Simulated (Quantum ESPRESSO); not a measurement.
# Magnetic state of CaMn2P2 from several starts, part 2 of 2

Wanted: the moments of CaMn2P2 and the energy of each order that was tried.

Quantum ESPRESSO 7.5; PBEsol; plane waves with GBRV 1.5 PBEsol potentials, no spin-orbit coupling.

So far, absolute magnetization (μB): step 2 (run 1, typed as ferro ++) 4.30; step 3 (antiferromagnetic, Kohn–Sham states 34, start moments [0.0 …) 5.44.

## 4. Run 3, typed as antiferro q=(0,1/2,1/2) +−+−

The cell is doubled to 10 atoms to hold this order. The wavevector q is in fractions of the reciprocal vectors of the crystal's primitive cell, as the cells of these inputs are built from it; moments change sign between cells as cos(2π q·R).

The input, pw.in:

```
&CONTROL
  calculation = 'scf'
  prefix = 'pwscf'
  outdir = './tmp'
  pseudo_dir = './pseudo'
  disk_io = 'nowf'
/
&SYSTEM
  ibrav = 0
  celldm(1) = 8
  nat = 10
  ntyp = 4
  ecutwfc = 40
  ecutrho = 280
  nbnd = 64
  occupations = 'smearing'
  smearing = 'fd'
  degauss = 0.00734986
  nspin = 2
  starting_magnetization(1) = 0
  starting_magnetization(2) = 0.2333
  starting_magnetization(3) = -0.2333
  starting_magnetization(4) = 0
/
&ELECTRONS
  conv_thr = 2d-08
  electron_maxstep = 150
  mixing_beta = 0.3
/
ATOMIC_SPECIES
Ca     40.0780 ca_pbesol_v1.uspp.F.UPF
Mn1    54.9380 mn_pbesol_v1.5.uspp.F.UPF
Mn2    54.9380 mn_pbesol_v1.5.uspp.F.UPF
P      30.9738 p_pbesol_v1.5.uspp.F.UPF
CELL_PARAMETERS alat
   0.8963336499612    0.0000000000000    0.0000000000000
  -0.8963336499612    1.5524954222766    0.0000000000000
  -0.4481668249806    0.7762477111383    1.6019548509155
ATOMIC_POSITIONS crystal
Ca      0.0000000000    0.0000000000    0.0000000000
Ca      0.0000000000    0.5000000000    0.0000000000
Mn1     0.3333333300    0.0250083350    0.6166500000
Mn2     0.3333333300    0.5250083350    0.6166500000
Mn1     0.6666666700    0.9749916650    0.3833500000
Mn2     0.6666666700    0.4749916650    0.3833500000
P       0.6666666700    0.8076641650    0.7180050000
P       0.6666666700    0.3076641650    0.7180050000
P       0.3333333300    0.1923358350    0.2819950000
P       0.3333333300    0.6923358350    0.2819950000
K_POINTS automatic
8 4 4 0 0 0
```

Launch:

```sh
$ OMP_NUM_THREADS=1 mpirun -n 4 pw.x -nk 4 -in pw.in > pw.out
```

Log:

```text
     [... lines left out ...]
Program PWSCF v.7.5 starts
     [... lines left out ...]
     number of atoms/cell      =           10
     [... lines left out ...]
     number of electrons       =       100.00
     number of Kohn-Sham states=           64
     kinetic-energy cutoff     =      40.0000  Ry
     charge density cutoff     =     280.0000  Ry
     scf convergence threshold =      2.0E-08
     [... lines left out ...]
      4 Sym. Ops., with inversion, found
     [... lines left out ...]
     number of k points=    56  Fermi-Dirac smearing, width (Ry)=  0.0073
     [... lines left out ...]
     iteration # 18     ecut=    40.00 Ry     beta= 0.30
     [... lines left out ...]
     Magnetic moment per site  (integrated on atomic sphere of radius R)
     atom   1 (R=0.283)  charge=  8.3550  magn= -0.0167
     atom   2 (R=0.283)  charge=  8.3550  magn=  0.0167
     atom   3 (R=0.221)  charge= 12.8515  magn=  1.9825
     atom   4 (R=0.221)  charge= 12.8516  magn= -1.9826
     atom   5 (R=0.221)  charge= 12.8515  magn=  1.9825
     atom   6 (R=0.221)  charge= 12.8516  magn= -1.9826
     atom   7 (R=0.221)  charge=  2.6860  magn= -0.0373
     atom   8 (R=0.221)  charge=  2.6860  magn=  0.0374
     atom   9 (R=0.221)  charge=  2.6860  magn= -0.0373
     atom  10 (R=0.221)  charge=  2.6860  magn=  0.0374
     [... lines left out ...]
     the Fermi energy is    10.8621 ev
!    total energy              =   -1056.43801515 Ry
     estimated scf accuracy    <          5.3E-09 Ry
     smearing contrib. (-TS)   =      -0.01913679 Ry
     [... lines left out ...]
     total magnetization       =    -0.00 Bohr mag/cell
     absolute magnetization    =     9.39 Bohr mag/cell
     convergence has been achieved in  18 iterations
```

Wall time 6.7 min (4 MPI ranks of Arm Neoverse V1, shared host); peak memory 1.4 GiB.

Spin moment in the atom's sphere by atom:

| atom | spin moment in the atom's sphere (μB) |
| --- | --- |
| Ca1 | -0.02 |
| Ca2 | 0.02 |
| Mn3 | 1.98 |
| Mn4 | -1.98 |
| Mn5 | 1.98 |
| Mn6 | -1.98 |
| P7 | -0.04 |
| P8 | 0.04 |
| P9 | -0.04 |
| P10 | 0.04 |

Numbers from this step:

```
smearing term TS       : 0.2604 eV
magnetization          : 0 μB
absolute magnetization : 9.389 μB
final state            : antiferromagnetic
```

## 5. Start 4: no spin polarisation

The input, pw.in:

```
&CONTROL
  calculation = 'scf'
  prefix = 'pwscf'
  outdir = './tmp'
  pseudo_dir = './pseudo'
  disk_io = 'nowf'
/
&SYSTEM
  ibrav = 0
  celldm(1) = 8
  nat = 5
  ntyp = 3
  ecutwfc = 40
  ecutrho = 280
  nbnd = 34
  occupations = 'smearing'
  smearing = 'fd'
  degauss = 0.00734986
/
&ELECTRONS
  conv_thr = 1d-08
  electron_maxstep = 150
  mixing_beta = 0.3
/
ATOMIC_SPECIES
Ca     40.0780 ca_pbesol_v1.uspp.F.UPF
Mn     54.9380 mn_pbesol_v1.5.uspp.F.UPF
P      30.9738 p_pbesol_v1.5.uspp.F.UPF
CELL_PARAMETERS alat
   0.8963336499612    0.0000000000000    0.0000000000000
  -0.4481668249806    0.7762477111383    0.0000000000000
   0.0000000000000    0.0000000000000    1.6019548509155
ATOMIC_POSITIONS crystal
Ca      0.0000000000    0.0000000000    0.0000000000
Mn      0.3333333300    0.6666666700    0.6166500000
Mn      0.6666666700    0.3333333300    0.3833500000
P       0.6666666700    0.3333333300    0.7180050000
P       0.3333333300    0.6666666700    0.2819950000
K_POINTS automatic
8 8 4 0 0 0
```

Log:

```text
     [... lines left out ...]
Program PWSCF v.7.5 starts
     [... lines left out ...]
     number of atoms/cell      =            5
     [... lines left out ...]
     number of electrons       =        50.00
     number of Kohn-Sham states=           34
     kinetic-energy cutoff     =      40.0000  Ry
     charge density cutoff     =     280.0000  Ry
     scf convergence threshold =      1.0E-08
     [... lines left out ...]
     12 Sym. Ops., with inversion, found
     [... lines left out ...]
     number of k points=    35  Fermi-Dirac smearing, width (Ry)=  0.0073
     [... lines left out ...]
     iteration # 13     ecut=    40.00 Ry     beta= 0.30
     [... lines left out ...]
     the Fermi energy is    10.7952 ev
!    total energy              =    -528.19918087 Ry
     estimated scf accuracy    <          1.1E-09 Ry
     smearing contrib. (-TS)   =      -0.01638807 Ry
     [... lines left out ...]
     convergence has been achieved in  13 iterations
```

Run time: 22 s. Hardware: 4 MPI ranks; peak memory 0.44 GiB; 86 s of CPU time.

This step gave:

```yaml
smearing_term_ts: 0.2230 eV
final_state: non-magnetic (no spin polarisation)
```

## 6. The states side by side

An order is kept where moments of 0.15 μB or more survive with the typed signs; meshes match where a doubled cell samples the same k points as the first cell.

Orders:

| start | final state | typed order kept | energy over the lowest (meV a seeded atom) | largest site moment (μB) | net moment (μB a cell of the first run) | mesh matched | CPU time (s) |
| --- | --- | --- | --- | --- | --- | --- | --- |
| ferro ++ | ferromagnetic | yes | 7.952 | 1.829 | 3.797 | yes | 191.7 |
| antiferro +- | antiferromagnetic | yes | 0 | 2.301 | 0 | yes | 209.1 |
| antiferro q=(0,1/2,1/2) +-+- | antiferromagnetic | yes | 34.82 | 1.983 | 0 | no | 1618 |
| no spin polarisation | non-magnetic | - | 169.7 | 0 | 0 | yes | 85.75 |

## 7. Summary of results

```
lowest state found      : antiferromagnetic (from antiferro +-)
largest site moment     : 2.30 μB
next state with moments : ferromagnetic, 7.95 meV a seeded atom higher
state without moments   : 170 meV a seeded atom higher
```

**Reading.** The smearing terms TS of the orders run from 56 to 65 meV a seeded atom, so the differences would change at a smaller width: an order with a larger TS is lowered more by the smearing. The k meshes of the cells are not all equivalent, which blurs small differences. This is the lowest of 4 collinear or spinless starts, no proof of the ground state. Energies are free energies at an electronic temperature of 1160 K, which lowers moments and differences where the moments are itinerant.

[Logs and program files are shortened in this print: banners, set-up blocks, solver, clock and traceback lines can be left out without a mark of their own.]

[Logs are printed without paths, hosts, clocks, repeated set-up lines and the standing remarks that a program may print on its own settings, such as how far it seeks lower states.]

[Hosts, paths, dates, database ids (printed as entryN), source tags and the programs' standing remarks are cut or masked in the printed files.]

[Where a cell is said to come from a database of computed structures, the database is the Materials Project.]
